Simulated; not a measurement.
# The substitutional impurity Zr_Si in Si3N4 (P6_3/m) at charge 0

How does the lattice of Si3N4 (P6_3/m) respond to Zr_Si at charge 0, and which states lie at the filling edge? The model is a cell of 126 host atoms with 1 Si taken out and 1 Zr put in.

Program: an electronic-structure code. Level of theory: plane-wave PAW DFT, PBEsol; relaxation and single points of a defect supercell. Results are calculated unless marked as measured.

### Step 1. Starting point

The cell holds 126 atoms: 53 Si, 72 N and 1 Zr. Cell: a = 13.206 Å, b = 13.206 Å, c = 8.731 Å, α = 90.0°, β = 90.0°, γ = 120.0°. It derives from Si3N4 (space group P6_3/m). Nearest the centre at fractional (0.353, 0.473, 0.583): Zr44 at 0.00 Å, N62 at 1.73 Å, N113 at 1.74 Å, N71 at 1.74 Å, N67 at 1.74 Å, Si86 at 2.91 Å, Si2 at 2.91 Å, Si56 at 3.00 Å.

Screening for the image-charge correction: ε∞ = (4.29, 4.29, 4.37), ε0 = (8.29, 8.29, 8.25), from a response run on this crystal (DFPT, PBEsol) at that run's own cell.

The cell's shortest repeat is 8.7 Å.

### Step 2. Relaxation, PBEsol

Each atom starts 0.05 Å or so off its site in a random direction: a symmetric start keeps its symmetry, and would miss off-centre moves and Jahn–Teller distortions. Forces are taken at one point at (¼, ¼, ¼).

Input file q0.relax/input.yaml:

```yaml
crystal:
  lattice:
    - [11.43668588, 6.60297367, 0.0]
    - [-11.43668588, 6.60297367, 0.0]
    - [0.0, 0.0, 8.73076733]
  atoms:
    - { symbol: Si, position: [0.01950046, 0.80655545, 0.25] }
    - { symbol: Si, position: [0.3528338, 0.47322211, 0.25] }
    - { symbol: Si, position: [0.68616713, 0.13988878, 0.25] }
    - { symbol: Si, position: [0.21294502, 0.01950046, 0.08333333] }
    - { symbol: Si, position: [0.54627835, 0.68616713, 0.08333333] }
    - { symbol: Si, position: [0.87961168, 0.3528338, 0.08333333] }
    - { symbol: Si, position: [0.13988878, 0.45372165, 0.08333333] }
    - { symbol: Si, position: [0.47322211, 0.12038832, 0.08333333] }
    - { symbol: Si, position: [0.80655545, 0.78705498, 0.08333333] }
    - { symbol: Si, position: [0.19344455, 0.21294502, 0.25] }
    - { symbol: Si, position: [0.52677789, 0.87961168, 0.25] }
    - { symbol: Si, position: [0.86011122, 0.54627835, 0.25] }
    - { symbol: Si, position: [0.12038832, 0.6471662, 0.25] }
    - { symbol: Si, position: [0.45372165, 0.31383287, 0.25] }
    - { symbol: Si, position: [0.78705498, 0.98049954, 0.25] }
    - { symbol: Si, position: [0.31383287, 0.86011122, 0.08333333] }
    - { symbol: Si, position: [0.6471662, 0.52677789, 0.08333333] }
    - { symbol: Si, position: [0.98049954, 0.19344455, 0.08333333] }
    - { symbol: "N", position: [0.0, 0.66666667, 0.25] }
    - { symbol: "N", position: [0.33333333, 0.33333333, 0.25] }
    - { symbol: "N", position: [0.66666667, 0.0, 0.25] }
    - { symbol: "N", position: [0.0, 0.33333333, 0.08333333] }
    - { symbol: "N", position: [0.33333333, 0.0, 0.08333333] }
    - { symbol: "N", position: [0.66666667, 0.66666667, 0.08333333] }
    - { symbol: "N", position: [0.21345843, 0.45653274, 0.25] }
    - { symbol: "N", position: [0.54679176, 0.12319941, 0.25] }
    - { symbol: "N", position: [0.8801251, 0.78986608, 0.25] }
    - { symbol: "N", position: [0.09025902, 0.8801251, 0.08333333] }
    - { symbol: "N", position: [0.42359235, 0.54679176, 0.08333333] }
    - { symbol: "N", position: [0.75692569, 0.21345843, 0.08333333] }
    - { symbol: "N", position: [0.12319941, 0.57640765, 0.08333333] }
    - { symbol: "N", position: [0.45653274, 0.24307431, 0.08333333] }
    - { symbol: "N", position: [0.78986608, 0.90974098, 0.08333333] }
    - { symbol: "N", position: [0.21013392, 0.09025902, 0.25] }
    - { symbol: "N", position: [0.54346726, 0.75692569, 0.25] }
    - { symbol: "N", position: [0.87680059, 0.42359235, 0.25] }
    - { symbol: "N", position: [0.1198749, 0.21013392, 0.08333333] }
    - { symbol: "N", position: [0.45320824, 0.87680059, 0.08333333] }
    - { symbol: "N", position: [0.78654157, 0.54346726, 0.08333333] }
    - { symbol: "N", position: [0.24307431, 0.78654157, 0.25] }
    - { symbol: "N", position: [0.57640765, 0.45320824, 0.25] }
    - { symbol: "N", position: [0.90974098, 0.1198749, 0.25] }
    - { symbol: Si, position: [0.01950046, 0.80655545, 0.58333333] }
    - { symbol: Zr, position: [0.3528338, 0.47322211, 0.58333333] }
    - { symbol: Si, position: [0.68616713, 0.13988878, 0.58333333] }
    - { symbol: Si, position: [0.21294502, 0.01950046, 0.41666667] }
    - { symbol: Si, position: [0.54627835, 0.68616713, 0.41666667] }
    - { symbol: Si, position: [0.87961168, 0.3528338, 0.41666667] }
    - { symbol: Si, position: [0.13988878, 0.45372165, 0.41666667] }
    - { symbol: Si, position: [0.47322211, 0.12038832, 0.41666667] }
    - { symbol: Si, position: [0.80655545, 0.78705498, 0.41666667] }
    - { symbol: Si, position: [0.19344455, 0.21294502, 0.58333333] }
    - { symbol: Si, position: [0.52677789, 0.87961168, 0.58333333] }
    - { symbol: Si, position: [0.86011122, 0.54627835, 0.58333333] }
    - { symbol: Si, position: [0.12038832, 0.6471662, 0.58333333] }
    - { symbol: Si, position: [0.45372165, 0.31383287, 0.58333333] }
    - { symbol: Si, position: [0.78705498, 0.98049954, 0.58333333] }
    - { symbol: Si, position: [0.31383287, 0.86011122, 0.41666667] }
    - { symbol: Si, position: [0.6471662, 0.52677789, 0.41666667] }
    - { symbol: Si, position: [0.98049954, 0.19344455, 0.41666667] }
    - { symbol: "N", position: [0.0, 0.66666667, 0.58333333] }
    - { symbol: "N", position: [0.33333333, 0.33333333, 0.58333333] }
    - { symbol: "N", position: [0.66666667, 0.0, 0.58333333] }
    - { symbol: "N", position: [0.0, 0.33333333, 0.41666667] }
    - { symbol: "N", position: [0.33333333, 0.0, 0.41666667] }
    - { symbol: "N", position: [0.66666667, 0.66666667, 0.41666667] }
    - { symbol: "N", position: [0.21345843, 0.45653274, 0.58333333] }
    - { symbol: "N", position: [0.54679176, 0.12319941, 0.58333333] }
    - { symbol: "N", position: [0.8801251, 0.78986608, 0.58333333] }
    - { symbol: "N", position: [0.09025902, 0.8801251, 0.41666667] }
    - { symbol: "N", position: [0.42359235, 0.54679176, 0.41666667] }
    - { symbol: "N", position: [0.75692569, 0.21345843, 0.41666667] }
    - { symbol: "N", position: [0.12319941, 0.57640765, 0.41666667] }
    - { symbol: "N", position: [0.45653274, 0.24307431, 0.41666667] }
    - { symbol: "N", position: [0.78986608, 0.90974098, 0.41666667] }
    - { symbol: "N", position: [0.21013392, 0.09025902, 0.58333333] }
    - { symbol: "N", position: [0.54346726, 0.75692569, 0.58333333] }
    - { symbol: "N", position: [0.87680059, 0.42359235, 0.58333333] }
    - { symbol: "N", position: [0.1198749, 0.21013392, 0.41666667] }
    - { symbol: "N", position: [0.45320824, 0.87680059, 0.41666667] }
    - { symbol: "N", position: [0.78654157, 0.54346726, 0.41666667] }
    - { symbol: "N", position: [0.24307431, 0.78654157, 0.58333333] }
    - { symbol: "N", position: [0.57640765, 0.45320824, 0.58333333] }
    - { symbol: "N", position: [0.90974098, 0.1198749, 0.58333333] }
    - { symbol: Si, position: [0.01950046, 0.80655545, 0.91666667] }
    - { symbol: Si, position: [0.3528338, 0.47322211, 0.91666667] }
    - { symbol: Si, position: [0.68616713, 0.13988878, 0.91666667] }
    - { symbol: Si, position: [0.21294502, 0.01950046, 0.75] }
    - { symbol: Si, position: [0.54627835, 0.68616713, 0.75] }
    - { symbol: Si, position: [0.87961168, 0.3528338, 0.75] }
    - { symbol: Si, position: [0.13988878, 0.45372165, 0.75] }
    - { symbol: Si, position: [0.47322211, 0.12038832, 0.75] }
    - { symbol: Si, position: [0.80655545, 0.78705498, 0.75] }
    - { symbol: Si, position: [0.19344455, 0.21294502, 0.91666667] }
    - { symbol: Si, position: [0.52677789, 0.87961168, 0.91666667] }
    - { symbol: Si, position: [0.86011122, 0.54627835, 0.91666667] }
    - { symbol: Si, position: [0.12038832, 0.6471662, 0.91666667] }
    - { symbol: Si, position: [0.45372165, 0.31383287, 0.91666667] }
    - { symbol: Si, position: [0.78705498, 0.98049954, 0.91666667] }
    - { symbol: Si, position: [0.31383287, 0.86011122, 0.75] }
    - { symbol: Si, position: [0.6471662, 0.52677789, 0.75] }
    - { symbol: Si, position: [0.98049954, 0.19344455, 0.75] }
    - { symbol: "N", position: [0.0, 0.66666667, 0.91666667] }
    - { symbol: "N", position: [0.33333333, 0.33333333, 0.91666667] }
    - { symbol: "N", position: [0.66666667, 0.0, 0.91666667] }
    - { symbol: "N", position: [0.0, 0.33333333, 0.75] }
    - { symbol: "N", position: [0.33333333, 0.0, 0.75] }
    - { symbol: "N", position: [0.66666667, 0.66666667, 0.75] }
    - { symbol: "N", position: [0.21345843, 0.45653274, 0.91666667] }
    - { symbol: "N", position: [0.54679176, 0.12319941, 0.91666667] }
    - { symbol: "N", position: [0.8801251, 0.78986608, 0.91666667] }
    - { symbol: "N", position: [0.09025902, 0.8801251, 0.75] }
    - { symbol: "N", position: [0.42359235, 0.54679176, 0.75] }
    - { symbol: "N", position: [0.75692569, 0.21345843, 0.75] }
    - { symbol: "N", position: [0.12319941, 0.57640765, 0.75] }
    - { symbol: "N", position: [0.45653274, 0.24307431, 0.75] }
    - { symbol: "N", position: [0.78986608, 0.90974098, 0.75] }
    - { symbol: "N", position: [0.21013392, 0.09025902, 0.91666667] }
    - { symbol: "N", position: [0.54346726, 0.75692569, 0.91666667] }
    - { symbol: "N", position: [0.87680059, 0.42359235, 0.91666667] }
    - { symbol: "N", position: [0.1198749, 0.21013392, 0.75] }
    - { symbol: "N", position: [0.45320824, 0.87680059, 0.75] }
    - { symbol: "N", position: [0.78654157, 0.54346726, 0.75] }
    - { symbol: "N", position: [0.24307431, 0.78654157, 0.91666667] }
    - { symbol: "N", position: [0.57640765, 0.45320824, 0.91666667] }
    - { symbol: "N", position: [0.90974098, 0.1198749, 0.91666667] }
  host:
    repeats: [1, 1, 3]
    atoms:
      - { symbol: Si, position: [0.01950046, 0.80655545, 0.75] }
      - { symbol: Si, position: [0.3528338, 0.47322211, 0.75] }
      # ... 40 more atoms of the perfect host
basis:
  ecutwfc: 420
  xc_grid: 2
hamiltonian:
  xc: pbesol
  pseudopotentials: { kind: paw, paw: { folder: soft_1 }, xc_functional: pbe }
kpoints:
  mp_grid: { grid: [1, 1, 1], shift: [0.25, 0.25, 0.25] }
scf:
  occupations: { method: fixed }
  max_iter: 60
output:
  forces: true
  charged_corrections:
    epsilon: [4.29, 4.29, 4.37]
    static_epsilon: [8.29, 8.29, 8.25]
    defect_position: [0.352834, 0.473222, 0.583333]
relax:
  f_tol: 0.02
  max_steps: 80
  random_displacement: { amplitude: 0.05, seed: 4637 }
checkpoint:
  write: "../q0.relax.run"
  compress: false
  write_wavefunctions: true
  write_every: 100000
```

The run is started by

```sh
> dft run input.yaml --threads 4 --pin off --max-ram 15073MiB --backend cpu --events-out ev --progress --plain --runs-dir out
```

Numbers of over 12 decimals in the logs are rounded to 6 here.

The program printed:

```text
[... repeated set-up lines and file paths are left out, and long positions are rounded to six places ...]
Engine: dft, x86_64-unknown-linux-gnu
Pseudopotentials: kind: paw
Pseudopotential: Si, paw, valence charge 4, recommended cutoff 420 eV (normal), soft_1/Si.paw
Pseudopotential: N, paw, valence charge 5, recommended cutoff 420 eV (normal), soft_1/N.paw
Pseudopotential: Zr, paw, valence charge 12, recommended cutoff 420 eV (normal), soft_1/Zr.paw
Functional definition: PBEsol
  exchange = pbesol_x
  correlation = pbesol_c
Crystal: 126 atoms, lattice volume = 1318.628 Å³
Basis set: ecut = 420 eV, 25805 PW (Γ), exchange–correlation on 180×180×120 points (8 copies of the dense FFT grid, shifted against one another)
Bands: 418, of which v1, the nominal top of the filled ones, is band 292 counted from 1 (291 counted from 0)
Symmetry: 1 space group operations
k-points: 1
Non-local potential: Si, projectors of the file, l = 0: 2, l = 1: 2, l = 2: 1
Non-local potential: N, projectors of the file, l = 0: 2, l = 1: 2, l = 2: 1
Non-local potential: Zr, projectors of the file, l = 0: 3, l = 1: 2, l = 2: 2, l = 3: 1
PAW form: soft (Blöchl's): semilocal exchange-correlation on the pseudo side does not see the compensation charge
PAW frozen core: Si, regenerated for the run's functional, and the local potential with it (the file was generated under x = pbe(κ = 0.804, μ = 0.219515), c = pbe(β = 0.066725))
PAW frozen core: N, regenerated for the run's functional, and the local potential with it (the file was generated under x = pbe(κ = 0.804, μ = 0.219515), c = pbe(β = 0.066725))
PAW frozen core: Zr, regenerated for the run's functional, and the local potential with it (the file was generated under x = pbe(κ = 0.804, μ = 0.219515), c = pbe(β = 0.066725))
PAW one-centre angular grid: Si, 110 points (default); XC on 64 Gauss nodes
PAW one-centre angular grid: N, 110 points (default); XC on 64 Gauss nodes
PAW one-centre angular grid: Zr, 590 points (default); XC on 64 Gauss nodes
Initial density: superposition of atomic densities (chi_scale 0.1, normalization cell, long waves kept (reshape's long-wave potential 0.41 eV rms))
Initial wavefunctions: pseudopotential atomic-orbital guess
Functional: x = pbesol(κ = 0.804, μ = 0.123457), c = pbesol(β = 0.046)
SCF iter   1: F=—  HF=-64565.536334 eV  |F-HF|=—  |Δ(HF+E_count)|=         —  Δρ=1.49e-1  dr2=3.24e2  ethr=3.10e-3  ⟨swp⟩=6.0  Hψ=1654  notcnv=0  defer=124
preconditioner: auto → Resta (q_TF=auto, 2.382 Å⁻¹)  ε∞=3.6  [insulator: Δε(μ)=1.893 eV  Ē_g=15.196 eV  n_scr=282 (ndim 8)  ℏωp=24.5 eV  f_vac=0.010  ε∞_Penn≈3.6]
SCF iter   2: F=—  HF=-64466.723022 eV  |F-HF|=—  |Δ(HF+E_count)|=    9.88e1  Δρ=4.90e-2  dr2=2.29e1  ethr=3.10e-3  ⟨swp⟩=5.0  Hψ=948  notcnv=0  defer=123
SCF iter   3: F=—  HF=-64461.939451 eV  |F-HF|=—  |Δ(HF+E_count)|=    4.78e0  Δρ=2.31e-2  dr2=4.19e0  ethr=3.10e-3  ⟨swp⟩=5.0  Hψ=811  notcnv=0  defer=123
SCF iter   4: F=—  HF=-64461.266910 eV  |F-HF|=—  |Δ(HF+E_count)|=   6.73e-1  Δρ=2.94e-3  dr2=1.51e-1  ethr=7.18e-4  ⟨swp⟩=5.0  Hψ=596  notcnv=0  defer=124
SCF iter   5: F=—  HF=-64461.290282 eV  |F-HF|=—  |Δ(HF+E_count)|=   2.34e-2  Δρ=1.25e-3  dr2=2.47e-2  ethr=2.59e-5  ⟨swp⟩=4.0  Hψ=726  notcnv=0  defer=124
SCF iter   6: F=—  HF=-64461.305721 eV  |F-HF|=—  |Δ(HF+E_count)|=   1.54e-2  Δρ=7.78e-4  dr2=8.94e-3  ethr=4.22e-6  ⟨swp⟩=3.0  Hψ=591  notcnv=0  defer=124
SCF iter   7: F=—  HF=-64461.307000 eV  |F-HF|=—  |Δ(HF+E_count)|=   1.28e-3  Δρ=1.51e-4  dr2=4.99e-4  ethr=1.53e-6  ⟨swp⟩=2.0  Hψ=711  notcnv=0  defer=124
SCF iter   8: F=—  HF=-64461.307983 eV  |F-HF|=—  |Δ(HF+E_count)|=   9.83e-4  Δρ=8.05e-5  dr2=8.97e-5  ethr=8.55e-8  ⟨swp⟩=2.0  Hψ=585  notcnv=0  defer=124
SCF iter   9: F=—  HF=-64461.308028 eV  |F-HF|=—  |Δ(HF+E_count)|=   4.51e-5  Δρ=3.07e-5  dr2=1.26e-5  ethr=1.54e-8  ⟨swp⟩=2.0  Hψ=585  notcnv=0  defer=124
SCF iter  10: F=-64461.308033 eV  HF=-64461.308033 eV  |F-HF|=7.89e-7  |Δ(HF+E_count)|=   4.77e-6  Δρ=7.71e-6  dr2=7.48e-7  ethr=1.71e-9  ⟨swp⟩=4.0  Hψ=1223  notcnv=0
SCF 1 converged in 10 iterations: F = -64461.308033 eV  dr2 = 7.48e-7
  greatest PAW one-centre occupation: 0.999 electrons in one spin orbital (limit 2), on the Zr atom at site 43 (counted from 0), in its partial waves of l = 0
relax step   1: F+E_penalty+E_count = -64461.30803334 eV  Δ(F+E_penalty+E_count) = +0.000e0 eV  max|allowed force component| = 1.021e1 eV/Å  Δτ_max = 0.0000 Å  (10 SCF iters, dr2 threshold 1.00e-5 eV, accepted)
[... the SCF cycles and remarks between the steps are left out from here to the last step ...]
relax step   2: F+E_penalty+E_count = -64468.36911693 eV  Δ(F+E_penalty+E_count) = -7.061e0 eV  max|allowed force component| = 2.887e0 eV/Å  Δτ_max = 0.1866 Å  (6 SCF iters, dr2 threshold 1.00e-4 eV, accepted)
relax step   3: F+E_penalty+E_count = -64470.35398808 eV  Δ(F+E_penalty+E_count) = -1.985e0 eV  max|allowed force component| = 1.002e0 eV/Å  Δτ_max = 0.2000 Å  (6 SCF iters, dr2 threshold 1.00e-4 eV, accepted)
relax step   4: F+E_penalty+E_count = -64470.46279659 eV  Δ(F+E_penalty+E_count) = -1.088e-1 eV  max|allowed force component| = 4.444e-1 eV/Å  Δτ_max = 0.1181 Å  (5 SCF iters, dr2 threshold 8.03e-5 eV, accepted)
relax step   5: F+E_penalty+E_count = -64470.49034870 eV  Δ(F+E_penalty+E_count) = -2.755e-2 eV  max|allowed force component| = 3.347e-2 eV/Å  Δτ_max = 0.0283 Å  (5 SCF iters, dr2 threshold 2.38e-5 eV, accepted)
SCF iter   1: F=—  HF=-64470.491638 eV  |F-HF|=—  |Δ(HF+E_count)|=         —  Δρ=2.33e-4  dr2=6.03e-4  ethr=1.51e-6  ⟨swp⟩=5.0  Hψ=796  notcnv=0  defer=124
SCF iter   2: F=—  HF=-64470.491484 eV  |F-HF|=—  |Δ(HF+E_count)|=   1.54e-4  Δρ=1.18e-4  dr2=1.40e-4  ethr=1.03e-7  ⟨swp⟩=2.0  Hψ=594  notcnv=0  defer=124
SCF iter   3: F=—  HF=-64470.491424 eV  |F-HF|=—  |Δ(HF+E_count)|=   6.01e-5  Δρ=3.69e-5  dr2=1.54e-5  ethr=2.40e-8  ⟨swp⟩=2.0  Hψ=589  notcnv=0  defer=119
SCF iter   4: F=—  HF=-64470.490713 eV  |F-HF|=—  |Δ(HF+E_count)|=   7.12e-4  Δρ=9.38e-6  dr2=9.12e-7  ethr=2.64e-9  ⟨swp⟩=2.0  Hψ=519  notcnv=0  defer=119
SCF iter   5: F=—  HF=-64470.490713 eV  |F-HF|=—  |Δ(HF+E_count)|=   8.22e-8  Δρ=3.27e-6  dr2=1.47e-7  ethr=1.56e-10  ⟨swp⟩=2.0  Hψ=589  notcnv=0  defer=119
SCF iter   6: F=-64470.490713 eV  HF=-64470.490713 eV  |F-HF|=5.39e-9  |Δ(HF+E_count)|=   7.65e-9  Δρ=1.02e-6  dr2=1.32e-8  ethr=1.71e-11  ⟨swp⟩=4.0  Hψ=1225  notcnv=0
SCF 6 converged in 6 iterations: F = -64470.490713 eV  dr2 = 1.32e-8
relax step   6: F+E_penalty+E_count = -64470.49071279 eV  Δ(F+E_penalty+E_count) = -3.641e-4 eV  max|allowed force component| = 1.662e-2 eV/Å  Δτ_max = 0.0039 Å  (6 SCF iters, accepted)
NSCF: frozen V_eff on 1 k-points
the band table was solved once a step of the walk had ended and its energy, with any forces and stress, was formed, with the checks that follow a solve (2204 applications of the Hamiltonian). They found nothing against the state; [...]
SCF converged after 6 iterations
Free energy (F): -64470.490713 eV
Harris-Foulkes:  -64470.490713 eV  (|F-HF|=5.39e-9)
Internal energy: -64470.490713 eV  (E = F + TS)
E sigma→0 (E₀):  -64470.490713 eV
Fermi energy:    8.036401 eV
--- Per-component energies (eV) ---
  E_band       = 397.964802
  E_kinetic    = 12247.937484
  E_local      = -19145.279033  (includes V_loc(G=0)·N_el)
  E_nonlocal   = 3731.691203
  E_hartree    = 6766.905219
  E_xc         = -7479.113426
  E_vxc        = -8275.628959  (∫ρ·V_xc dr)
  E_paw        = -38209.677541  (= ΣΔE_a)
  E_vpaw       = -1694.631976  (= ΣTr[D̂ρ^β])
  E_aug_tail   = 0.064722  (compensation charges beyond the density's cutoff)
  E_ewald      = -22386.880893
  E_core_change = 3.861553  (= ΣΔE_core)
  E_smearing   = -0.000000  (= −TS)
  E_closure    = 0.000000  (closes the sum)
  Σ components = -64470.490713   (vs F -64470.490713, Δ=0.00e0)
--- Forces (eV/Å), atoms counted from 1 ---
  atom   1  Si     0.00060956    -0.00074607     0.00038177
  atom   2  Si     0.00102126     0.00121810     0.00125733
  [... 41 atoms left out ...]
  atom  44  Zr    -0.01662166     0.01157941    -0.00384344
  [... 2 atoms left out ...]
  atom  47  Si     0.00404843     0.00585781    -0.00250466
  [... 4 atoms left out ...]
  atom  52  Si     0.00453913     0.00015251     0.00037417
  [... 3 atoms left out ...]
  atom  56  Si     0.00613803     0.00229339    -0.00021376
  [... 5 atoms left out ...]
  atom  62  N     -0.00010355    -0.01082976    -0.00116064
  [... 4 atoms left out ...]
  atom  67  N      0.00203063     0.00206787    -0.00011943
  [... 3 atoms left out ...]
  atom  71  N     -0.00308933    -0.00095423    -0.00077195
  [... 14 atoms left out ...]
  atom  86  Si     0.00046858     0.00033066     0.00054236
  [... 26 atoms left out ...]
  atom 113  N     -0.00325076    -0.00083958     0.00165586
  [... 13 atoms left out ...]
  max |Σ_I F_I| component: 1.81e-5 eV/Å
--- Band table (eV) ---
  k-point 0: bands = ["-39.1360", "-17.6887", "-17.6213", "-17.4954", [... 410 left out ...] "17.2272", "17.2498", "17.3055", "17.3318"]
--- Relaxed structure (6 steps of the walk, 6 accepted, 0 SCFs on fresh bases) ---
  F+E_penalty+E_count = -64470.49071279 eV   max|allowed force component| = 1.662e-2 eV/Å
  atoms:
    - { symbol: Si, position: [0.019471, 0.805536, 0.248587] }
    - { symbol: Si, position: [0.353500, 0.476082, 0.244011] }
    [... 41 atoms left out ...]
    - { symbol: Zr, position: [0.364502, 0.475132, 0.583225] }
    [... 2 atoms left out ...]
    - { symbol: Si, position: [0.555247, 0.695307, 0.410476] }
    [... 4 atoms left out ...]
    - { symbol: Si, position: [0.187108, 0.201413, 0.583223] }
    [... 3 atoms left out ...]
    - { symbol: Si, position: [0.455129, 0.307281, 0.583215] }
    [... 5 atoms left out ...]
    - { symbol: N, position: [0.328332, 0.309403, 0.583271] }
    [... 4 atoms left out ...]
    - { symbol: N, position: [0.203093, 0.455880, 0.583233] }
    [... 3 atoms left out ...]
    - { symbol: N, position: [0.437325, 0.559035, 0.390295] }
    [... 14 atoms left out ...]
    - { symbol: Si, position: [0.353493, 0.476091, 0.922428] }
    [... 26 atoms left out ...]
    - { symbol: N, position: [0.437285, 0.559069, 0.776151] }
    [... 13 atoms left out ...]
```

Wall time 3.2 min (4 threads of Intel Xeon Platinum 8259CL at 2.50GHz (Skylake/Cascade Lake), shared host); peak memory 3.2 GiB; 11 min of CPU time.

Step by step:

| step | energy less that of the first step (eV) | largest force component (eV/Å) |
| --- | --- | --- |
| 1 | 0.0000 | 10.2126 |
| 2 | -7.0611 | 2.8867 |
| 3 | -9.0460 | 1.0024 |
| 4 | -9.1548 | 0.4444 |
| 5 | -9.1823 | 0.0335 |
| 6 | -9.1827 | 0.0166 |

The atoms that moved most (Å, from the sites as typed, ahead of the random displacement, the mean shift of all atoms taken out):

```
atom      dx      dy      dz  length
 N62   0.217  -0.195   0.001   0.292
N113   0.017   0.168   0.229   0.285
 N71   0.017   0.168  -0.229   0.285
 N76   0.028  -0.152   0.000   0.155
Zr44   0.112   0.086   0.000   0.141
Si52   0.060  -0.122   0.000   0.136
 N67  -0.111  -0.077   0.000   0.135
 N83  -0.128  -0.042   0.000   0.134
```

The largest force component ends at 0.0166 eV/Å, within the tolerance of 0.02 eV/Å. The energy fell by 9.18 eV, counted from the randomly displaced start.

Neighbours of Zr44 at the end:

```csv
atom,distance (Å)
N113,1.981
N71,1.981
N62,1.993
N67,2.016
N83,2.822
Si86,2.965
Si2,2.965
Si56,3.000
```

(Part 1 of 2 ends here.)

[Logs are printed without paths, hosts, clocks, repeated set-up lines and the standing remarks that a program may print on its own settings, such as how far it seeks lower states.]

[Hosts, paths, dates, database ids (printed as entryN), source tags and the programs' standing remarks are cut or masked in the printed files.]

[A defect's name tells the site on which it was built; relaxed atoms can leave that site.]

[For some hosts the program warned that the k-mesh of the response run may be too coarse for force constants and the static dielectric constant; such warnings are not shown here.]
